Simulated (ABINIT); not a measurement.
# Cl (Cmce): a self-consistent loop beyond G0W0, cycle by cycle, part 2 of 3

Aim: iterate the self-energy on Cl (Cmce) and follow the gap from cycle to cycle.

ABINIT 10.8.3; PBE and many-body steps on it, plane waves. Known limits of the many-body steps: not at the basis limit; coarse k mesh.

So far. Step 4 (G0W0): The gap on the mesh goes from 2.47 eV to 5.64 eV, a correction of +3.17 eV. Step 5 (QSGW, cycle 1): Against G0W0 in ABINIT (4×4×2 mesh, 101 bands, screening to 108.8 eV, Godby-Needs plasmon pole), the gap moves by +0.680 eV.

### 6. Screening, 4×4×2 mesh, 101 bands, screening to 108.8 eV

This step: RPA screening on PBE, plane waves, norm-conserving pseudopotentials.

run.abi reads:

```
acell 3*1.0 Angstrom
rprim 
  3.145000000000 -2.250000000000 0.000000000000
  3.145000000000 2.250000000000 0.000000000000
  0.000000000000 0.000000000000 8.210000000000
ntypat 1
znucl 17
natom 4
typat 1 1 1 1
xred 
  0.870000000000 0.130000000000 0.100000000000
  0.630000000000 0.370000000000 0.600000000000
  0.130000000000 0.870000000000 0.900000000000
  0.370000000000 0.630000000000 0.400000000000
pp_dirpath "pseudos"
pseudos "Cl.upf"
ecut 25
ngkpt 4 4 2
nshiftk 1
shiftk 0 0 0
kptopt 1
chksymbreak 0
istwfk *1
occopt 1
irdwfk 1
optdriver 3
nband 101
ecuteps 4
inclvkb 2
awtr 1
symchi 1
gwcalctyp 28
mbpt_sciss 3.992 eV
nqptdm 1
qptdm 
  0 0 0
indata_prefix "in"
outdata_prefix "out"
tmpdata_prefix "tmp"
```

Command:

```console
$ OMP_NUM_THREADS=1 mpirun -n 4 abinit run.abi > log
```

The program printed:

```text
.Version 10.8.3 of ABINIT. v10.8.2 released Aug 2026.

 Symmetries : space group Cm c a (# 64); Bravais oC (1-face-center ortho.)
[... echo of the input left out ...]
== DATASET  1 ==================================================================
-   mpi_nproc: 4, omp_nthreads: 1 (-1 if OMP is not activated)

--- !DatasetInfo
iteration_state: {dtset: 1, }
dimensions: {natom: 4, nkpt: 14, mband: 101, nsppol: 1, nspinor: 1, nspden: 1, mpw: 4726, }
cutoff_energies: {ecut:  25.0, pawecutdg:  -1.0, }
electrons: {nelect:   2.80000000E+01, charge:   0.00000000E+00, occopt:   1.00000000E+00, tsmear:   1.00000000E-02, }

 SCREENING: Calculation of the susceptibility and dielectric matrices

 Based on a program developped by R.W. Godby, V. Olevano, G. Onida, and L. Reining.
 Incorporated in ABINIT by V. Olevano, G.-M. Rignanese, and M. Torrent.
.Using double precision arithmetic ; gwpc =  8

[... cell and pseudopotentials left out ...]
--------------------------------------------------------------------------------

 ==== K-mesh for the wavefunctions ====
 Number of points in the irreducible wedge :    14
[... list of points left out ...]
 Together with  8 symmetry operations and time-reversal symmetry
 yields    32 points in the full Brillouin Zone.

 ==== Q-mesh for the screening function ====
 Number of points in the irreducible wedge :    14
[... list of points left out ...]
 Together with  8 symmetry operations and time-reversal symmetry
 yields    32 points in the full Brillouin Zone.

 setmesh: FFT mesh size selected  =    24x   24x   50
          total number of points  =        28800

 vcoul_init : cutoff-mode = AUXILIARY_FUNCTION
 q-points for optical limit:   1
     1)      0.000010    0.000020    0.000030

 Dielectric matrix will be calculated only for some
 selected q points provided by the user through the input variables
 nqptdm and qptdm

- screening: taking advantage of time-reversal symmetry
- Maximum band index for partially occupied states nbvw = 14
- Remaining bands to be divided among processors   nbcw = 87
- Number of bands treated by each node ~21

 rdqps: reading QP wavefunctions of the previous step
        looking for file in_QPS
 file not found, 1st iteration initialized with KS eigenelements

 screening : performing a first self-consistency
 update of the energies in W by a scissor operator
 applying a scissor operator of [eV] :   3.992

 Number of electrons calculated from density =   28.0000; Expected =   28.0000
 average of density, n =  0.035710
 r_s =    1.8838
 omega_plasma =   18.2284 [eV]

 calculating chi0 at frequencies [eV] :
  1    0.000000E+00    0.000000E+00
  2    0.000000E+00    1.822838E+01

--------------------------------------------------------------------------------
  q-point number  1        q = ( 0.000000, 0.000000, 0.000000) [r.l.u.]
--------------------------------------------------------------------------------
[... chi0 elements left out ...]
 For q-point:  0.000010 0.000020 0.000030
  dielectric constant =   2.2032
  dielectric constant without local fields =   2.5925

  Average fulfillment of the sum rule on Im[epsilon] for q-point    1 :     82.12  [%]
[... wings left out ...]
== END DATASET(S) ==============================================================
================================================================================

 -outvars: echo values of variables after computation  --------
           etotal      0.0000000000E+00
            nband         101
             nkpt          14
          spgroup          64
 [... the other variables as echoed above ...]

 Calculation completed.
```

Wall time 44 s (4 MPI ranks of AMD EPYC 7571, shared host); peak memory 1.4 GiB.

This step gave:

- ε∞ with local fields, on this mesh, along the program's q direction: 2.203
- the same without local fields: 2.592
- plasma frequency: 18.23 eV
- plane waves in the screening matrix: 299

This screening uses the functional's bands under a rigid shift, the mean opening of the cycle before.

### 7. Screening, 4×4×2 mesh, 101 bands, screening to 108.8 eV

This step: RPA screening on PBE from quasiparticle energies and orbitals, plane waves, norm-conserving pseudopotentials.

run.abi, as its differences from that of step 6:

```diff
@@ -31,7 +31,19 @@
 symchi 1
+irdqps 1
 gwcalctyp 28
-mbpt_sciss 3.992 eV
-nqptdm 1
+nqptdm 13
 qptdm 
-  0 0 0
+  0.2500000000 0.0000000000 0.0000000000
+  0.5000000000 0.0000000000 0.0000000000
+  0.2500000000 0.2500000000 0.0000000000
+  0.5000000000 0.2500000000 0.0000000000
+  -0.2500000000 0.2500000000 0.0000000000
+  0.5000000000 0.5000000000 0.0000000000
+  0.0000000000 0.0000000000 0.5000000000
+  0.2500000000 0.0000000000 0.5000000000
+  0.5000000000 0.0000000000 0.5000000000
+  0.2500000000 0.2500000000 0.5000000000
+  0.5000000000 0.2500000000 0.5000000000
+  -0.2500000000 0.2500000000 0.5000000000
+  0.5000000000 0.5000000000 0.5000000000
 indata_prefix "in"
```

mrgscr.stdin reads:

```
2
merged
q0_SCR
out_SCR
1
```

Command:

```console
$ OMP_NUM_THREADS=1 mpirun -n 4 abinit run.abi > log; mrgscr < mrgscr.stdin
```

The program printed:

```text
.Version 10.8.3 of ABINIT. v10.8.2 released Aug 2026.

 Symmetries : space group Cm c a (# 64); Bravais oC (1-face-center ortho.)
[... echo of the input left out ...]
== DATASET  1 ==================================================================
-   mpi_nproc: 4, omp_nthreads: 1 (-1 if OMP is not activated)

--- !DatasetInfo
iteration_state: {dtset: 1, }
dimensions: {natom: 4, nkpt: 14, mband: 101, nsppol: 1, nspinor: 1, nspden: 1, mpw: 4726, }
cutoff_energies: {ecut:  25.0, pawecutdg:  -1.0, }
[...]
q-point number  1        q = ( 0.250000, 0.000000, 0.000000) [r.l.u.]
--------------------------------------------------------------------------------
[... chi0 elements left out ...]
  Average fulfillment of the sum rule on Im[epsilon] for q-point    2 :     81.24  [%]

--------------------------------------------------------------------------------
  q-point number  2        q = ( 0.500000, 0.000000, 0.000000) [r.l.u.]
--------------------------------------------------------------------------------
[... chi0 elements left out ...]
  Average fulfillment of the sum rule on Im[epsilon] for q-point    3 :     74.19  [%]

 [... 11 further q-points ...]
```

It took 4.3 min on 4 MPI ranks; peak memory 1.3 GiB; 17 min of CPU time.

This step gave:

| Quantity | Value |
| --- | --- |
| plasma frequency | 18.23 eV |
| plane waves in the screening matrix | 299 |

This screening reads the quasiparticle levels of the cycle before.

### 8. QSGW, cycle 2

The corrected levels of the last cycle go back in.

This step: QSGW on PBE, plane waves, norm-conserving pseudopotentials.

run.abi, as its differences from that of step 7:

```diff
@@ -25,12 +25,10 @@
 irdwfk 1
-optdriver 3
+optdriver 4
 nband 101
-ecuteps 4
-inclvkb 2
-awtr 1
-symchi 1
-irdqps 1
 gwcalctyp 28
-nqptdm 13
-qptdm 
+ecutsigx 25
+symsigma 0
+nkptgw 14
+kptgw 
+  0.0000000000 0.0000000000 0.0000000000
   0.2500000000 0.0000000000 0.0000000000
@@ -48,2 +46,22 @@
   0.5000000000 0.5000000000 0.5000000000
+bdgw 
+  5 20
+  5 20
+  5 20
+  5 20
+  5 20
+  5 20
+  5 20
+  5 20
+  5 20
+  5 20
+  5 20
+  5 20
+  5 20
+  5 20
+ecuteps 4
+irdscr 1
+ppmodel 1
+irdqps 1
+rhoqpmix 0.3
 indata_prefix "in"
```

Command:

```console
$ OMP_NUM_THREADS=1 mpirun -n 4 abinit run.abi > log
```

The program printed:

```text
.Version 10.8.3 of ABINIT. v10.8.2 released Aug 2026.

 Symmetries : space group Cm c a (# 64); Bravais oC (1-face-center ortho.)
[... echo of the input left out ...]
== DATASET  1 ==================================================================
-   mpi_nproc: 4, omp_nthreads: 1 (-1 if OMP is not activated)

--- !DatasetInfo
iteration_state: {dtset: 1, }
dimensions: {natom: 4, nkpt: 14, mband: 101, nsppol: 1, nspinor: 1, nspden: 1, mpw: 4726, }
cutoff_energies: {ecut:  25.0, pawecutdg:  -1.0, }
[...]
.  kptgw no:  3; Maximum DeltaE = (  -0.436   0.000) for band index:  5
[...]
.  kptgw no: 13; Maximum DeltaE = (   0.285  -0.000) for band index:  4
.  kptgw no: 14; Maximum DeltaE = (  -0.422  -0.001) for band index:  6

== END DATASET(S) ==============================================================
================================================================================

 -outvars: echo values of variables after computation  --------
           etotal      0.0000000000E+00
            nband         101
             nkpt          14
          spgroup          64
 [... the other variables as echoed above ...]

 Calculation completed.
```

Wall time 14 min (4 MPI ranks); peak memory 2.3 GiB; 57 min of CPU time.

This step gave:

- quasiparticle gap on the mesh: 6.995 eV
- gap of the density functional on the mesh: 2.469 eV
- k of the valence top: 0.5, 0, 0.5
- k of the conduction bottom: 0.25, 0, 0
- least direct quasiparticle gap on the computed points: 7.150 eV

Against the cycle before, the gap moves by +0.678 eV.

### 9. Screening, 4×4×2 mesh, 101 bands, screening to 108.8 eV

This step: RPA screening on PBE, plane waves, norm-conserving pseudopotentials.

run.abi reads:

```
acell 3*1.0 Angstrom
rprim 
  3.145000000000 -2.250000000000 0.000000000000
  3.145000000000 2.250000000000 0.000000000000
  0.000000000000 0.000000000000 8.210000000000
ntypat 1
znucl 17
natom 4
typat 1 1 1 1
xred 
  0.870000000000 0.130000000000 0.100000000000
  0.630000000000 0.370000000000 0.600000000000
  0.130000000000 0.870000000000 0.900000000000
  0.370000000000 0.630000000000 0.400000000000
pp_dirpath "pseudos"
pseudos "Cl.upf"
ecut 25
ngkpt 4 4 2
nshiftk 1
shiftk 0 0 0
kptopt 1
chksymbreak 0
istwfk *1
occopt 1
irdwfk 1
optdriver 3
nband 101
ecuteps 4
inclvkb 2
awtr 1
symchi 1
gwcalctyp 28
mbpt_sciss 4.642 eV
nqptdm 1
qptdm 
  0 0 0
indata_prefix "in"
outdata_prefix "out"
tmpdata_prefix "tmp"
```

The program printed:

```text
.Version 10.8.3 of ABINIT. v10.8.2 released Aug 2026.

 Symmetries : space group Cm c a (# 64); Bravais oC (1-face-center ortho.)
[... echo of the input left out ...]
== DATASET  1 ==================================================================
-   mpi_nproc: 4, omp_nthreads: 1 (-1 if OMP is not activated)

--- !DatasetInfo
iteration_state: {dtset: 1, }
dimensions: {natom: 4, nkpt: 14, mband: 101, nsppol: 1, nspinor: 1, nspden: 1, mpw: 4726, }
cutoff_energies: {ecut:  25.0, pawecutdg:  -1.0, }
[...]
[... chi0 elements left out ...]
 For q-point:  0.000010 0.000020 0.000030
  dielectric constant =   2.1495
  dielectric constant without local fields =   2.5138

  Average fulfillment of the sum rule on Im[epsilon] for q-point    1 :     84.71  [%]
[... wings left out ...]
== END DATASET(S) ==============================================================
================================================================================

 -outvars: echo values of variables after computation  --------
           etotal      0.0000000000E+00
            nband         101
             nkpt          14
          spgroup          64
 [... the other variables as echoed above ...]

 Calculation completed.
```

The job ended after 38 s (4 MPI ranks; peak memory 1.4 GiB; 2.5 min of CPU time).

Numbers from this step:

| Quantity | Value |
| --- | --- |
| ε∞ with local fields, on this mesh, along the program's q direction | 2.150 |
| the same without local fields | 2.514 |
| plasma frequency | 18.23 eV |
| plane waves in the screening matrix | 299 |

This screening uses the functional's bands under a rigid shift, the mean opening of the cycle before.

### 10. Screening, 4×4×2 mesh, 101 bands, screening to 108.8 eV

This step: RPA screening on PBE from quasiparticle energies and orbitals, plane waves, norm-conserving pseudopotentials.

run.abi, as its differences from that of step 9:

```diff
@@ -31,7 +31,19 @@
 symchi 1
+irdqps 1
 gwcalctyp 28
-mbpt_sciss 4.642 eV
-nqptdm 1
+nqptdm 13
 qptdm 
-  0 0 0
+  0.2500000000 0.0000000000 0.0000000000
+  0.5000000000 0.0000000000 0.0000000000
+  0.2500000000 0.2500000000 0.0000000000
+  0.5000000000 0.2500000000 0.0000000000
+  -0.2500000000 0.2500000000 0.0000000000
+  0.5000000000 0.5000000000 0.0000000000
+  0.0000000000 0.0000000000 0.5000000000
+  0.2500000000 0.0000000000 0.5000000000
+  0.5000000000 0.0000000000 0.5000000000
+  0.2500000000 0.2500000000 0.5000000000
+  0.5000000000 0.2500000000 0.5000000000
+  -0.2500000000 0.2500000000 0.5000000000
+  0.5000000000 0.5000000000 0.5000000000
 indata_prefix "in"
```

mrgscr.stdin is that of step 7.

Command:

```console
$ OMP_NUM_THREADS=1 mpirun -n 4 abinit run.abi > log; mrgscr < mrgscr.stdin
```

The program printed:

```text
.Version 10.8.3 of ABINIT. v10.8.2 released Aug 2026.

 Symmetries : space group Cm c a (# 64); Bravais oC (1-face-center ortho.)
[... echo of the input left out ...]
== DATASET  1 ==================================================================
-   mpi_nproc: 4, omp_nthreads: 1 (-1 if OMP is not activated)

--- !DatasetInfo
iteration_state: {dtset: 1, }
dimensions: {natom: 4, nkpt: 14, mband: 101, nsppol: 1, nspinor: 1, nspden: 1, mpw: 4726, }
cutoff_energies: {ecut:  25.0, pawecutdg:  -1.0, }
[...]
q-point number  1        q = ( 0.250000, 0.000000, 0.000000) [r.l.u.]
--------------------------------------------------------------------------------
[... chi0 elements left out ...]
  Average fulfillment of the sum rule on Im[epsilon] for q-point    2 :     83.19  [%]

--------------------------------------------------------------------------------
  q-point number  2        q = ( 0.500000, 0.000000, 0.000000) [r.l.u.]
--------------------------------------------------------------------------------
[... chi0 elements left out ...]
  Average fulfillment of the sum rule on Im[epsilon] for q-point    3 :     75.73  [%]

 [... 11 further q-points ...]
```

Elapsed: 3.1 min, on 4 MPI ranks; peak memory 1.3 GiB.

Numbers from this step:

```
plasma frequency                    : 18.23 eV
plane waves in the screening matrix : 299
```

This screening reads the quasiparticle levels of the cycle before.

### 11. QSGW, cycle 3

This step: QSGW on PBE, plane waves, norm-conserving pseudopotentials.

run.abi, as its differences from that of step 10:

```diff
@@ -25,12 +25,10 @@
 irdwfk 1
-optdriver 3
+optdriver 4
 nband 101
-ecuteps 4
-inclvkb 2
-awtr 1
-symchi 1
-irdqps 1
 gwcalctyp 28
-nqptdm 13
-qptdm 
+ecutsigx 25
+symsigma 0
+nkptgw 14
+kptgw 
+  0.0000000000 0.0000000000 0.0000000000
   0.2500000000 0.0000000000 0.0000000000
@@ -48,2 +46,22 @@
   0.5000000000 0.5000000000 0.5000000000
+bdgw 
+  5 20
+  5 20
+  5 20
+  5 20
+  5 20
+  5 20
+  5 20
+  5 20
+  5 20
+  5 20
+  5 20
+  5 20
+  5 20
+  5 20
+ecuteps 4
+irdscr 1
+ppmodel 1
+irdqps 1
+rhoqpmix 0.3
 indata_prefix "in"
```

Command:

```console
$ OMP_NUM_THREADS=1 mpirun -n 4 abinit run.abi > log
```

The program printed:

```text
.Version 10.8.3 of ABINIT. v10.8.2 released Aug 2026.

 Symmetries : space group Cm c a (# 64); Bravais oC (1-face-center ortho.)
[... echo of the input left out ...]
== DATASET  1 ==================================================================
-   mpi_nproc: 4, omp_nthreads: 1 (-1 if OMP is not activated)

--- !DatasetInfo
iteration_state: {dtset: 1, }
dimensions: {natom: 4, nkpt: 14, mband: 101, nsppol: 1, nspinor: 1, nspden: 1, mpw: 4726, }
cutoff_energies: {ecut:  25.0, pawecutdg:  -1.0, }
[...]
.  kptgw no:  3; Maximum DeltaE = (   0.058  -0.000) for band index:  4
[...]
.  kptgw no: 13; Maximum DeltaE = (   0.058   0.000) for band index:  3
.  kptgw no: 14; Maximum DeltaE = (  -0.064   0.000) for band index:  6

== END DATASET(S) ==============================================================
================================================================================

 -outvars: echo values of variables after computation  --------
           etotal      0.0000000000E+00
            nband         101
             nkpt          14
          spgroup          64
 [... the other variables as echoed above ...]

 Calculation completed.
```

Wall time 13 min (4 MPI ranks); peak memory 2.3 GiB.

Numbers from this step:

| Quantity | Value |
| --- | --- |
| quasiparticle gap on the mesh | 7.145 eV |
| gap of the density functional on the mesh | 2.469 eV |
| k of the valence top | 0.5, 0, 0.5 |
| k of the conduction bottom | 0.25, 0, 0 |
| least direct quasiparticle gap on the computed points | 7.293 eV |

Against the cycle before, the gap moves by +0.150 eV.

### 12. Screening, 4×4×2 mesh, 101 bands, screening to 108.8 eV

This step: RPA screening on PBE, plane waves, norm-conserving pseudopotentials.

run.abi reads:

```
acell 3*1.0 Angstrom
rprim 
  3.145000000000 -2.250000000000 0.000000000000
  3.145000000000 2.250000000000 0.000000000000
  0.000000000000 0.000000000000 8.210000000000
ntypat 1
znucl 17
natom 4
typat 1 1 1 1
xred 
  0.870000000000 0.130000000000 0.100000000000
  0.630000000000 0.370000000000 0.600000000000
  0.130000000000 0.870000000000 0.900000000000
  0.370000000000 0.630000000000 0.400000000000
pp_dirpath "pseudos"
pseudos "Cl.upf"
ecut 25
ngkpt 4 4 2
nshiftk 1
shiftk 0 0 0
kptopt 1
chksymbreak 0
istwfk *1
occopt 1
irdwfk 1
optdriver 3
nband 101
ecuteps 4
inclvkb 2
awtr 1
symchi 1
gwcalctyp 28
mbpt_sciss 4.788 eV
nqptdm 1
qptdm 
  0 0 0
indata_prefix "in"
outdata_prefix "out"
tmpdata_prefix "tmp"
```

The program printed:

```text
.Version 10.8.3 of ABINIT. v10.8.2 released Aug 2026.

 Symmetries : space group Cm c a (# 64); Bravais oC (1-face-center ortho.)
[... echo of the input left out ...]
== DATASET  1 ==================================================================
-   mpi_nproc: 4, omp_nthreads: 1 (-1 if OMP is not activated)

--- !DatasetInfo
iteration_state: {dtset: 1, }
dimensions: {natom: 4, nkpt: 14, mband: 101, nsppol: 1, nspinor: 1, nspden: 1, mpw: 4726, }
cutoff_energies: {ecut:  25.0, pawecutdg:  -1.0, }
[...]
[... chi0 elements left out ...]
 For q-point:  0.000010 0.000020 0.000030
  dielectric constant =   2.1382
  dielectric constant without local fields =   2.4973

  Average fulfillment of the sum rule on Im[epsilon] for q-point    1 :     85.29  [%]
[... wings left out ...]
== END DATASET(S) ==============================================================
================================================================================

 -outvars: echo values of variables after computation  --------
           etotal      0.0000000000E+00
            nband         101
             nkpt          14
          spgroup          64
 [... the other variables as echoed above ...]

 Calculation completed.
```

Elapsed: 33 s, on 4 MPI ranks; peak memory 1.3 GiB; 2.2 min of CPU time.

Numbers from this step:

```
ε∞ with local fields, on this mesh, along the program's q direction : 2.138
the same without local fields                                       : 2.497
plasma frequency                                                    : 18.23 eV
plane waves in the screening matrix                                 : 299
```

This screening uses the functional's bands under a rigid shift, the mean opening of the cycle before.

[end of part 2 of 3]

[Paths, hosts, dates, memory and timing lines, banners, echoed tables and standing remarks are left out of the program output.]

[Logs are printed without paths, hosts, clocks, repeated set-up lines and the standing remarks that a program may print on its own settings, such as how far it seeks lower states.]

[Runs of the session that timed out or met a known fault of the program may be left out.]

[Hosts, paths, dates, database ids (printed as entryN), source tags and the programs' standing remarks are cut or masked in the printed files.]

[G0W0 gaps are taken among the corrected bands and points alone; a level outside them can change the order at an edge.]

[Where the unnamed code stands beside ABINIT at settings called matched, ABINIT's density can come from a denser mesh and the files from another edition; pairs whose starting gaps differed by over 0.03 eV were left out, so agreement reads better than it is.]
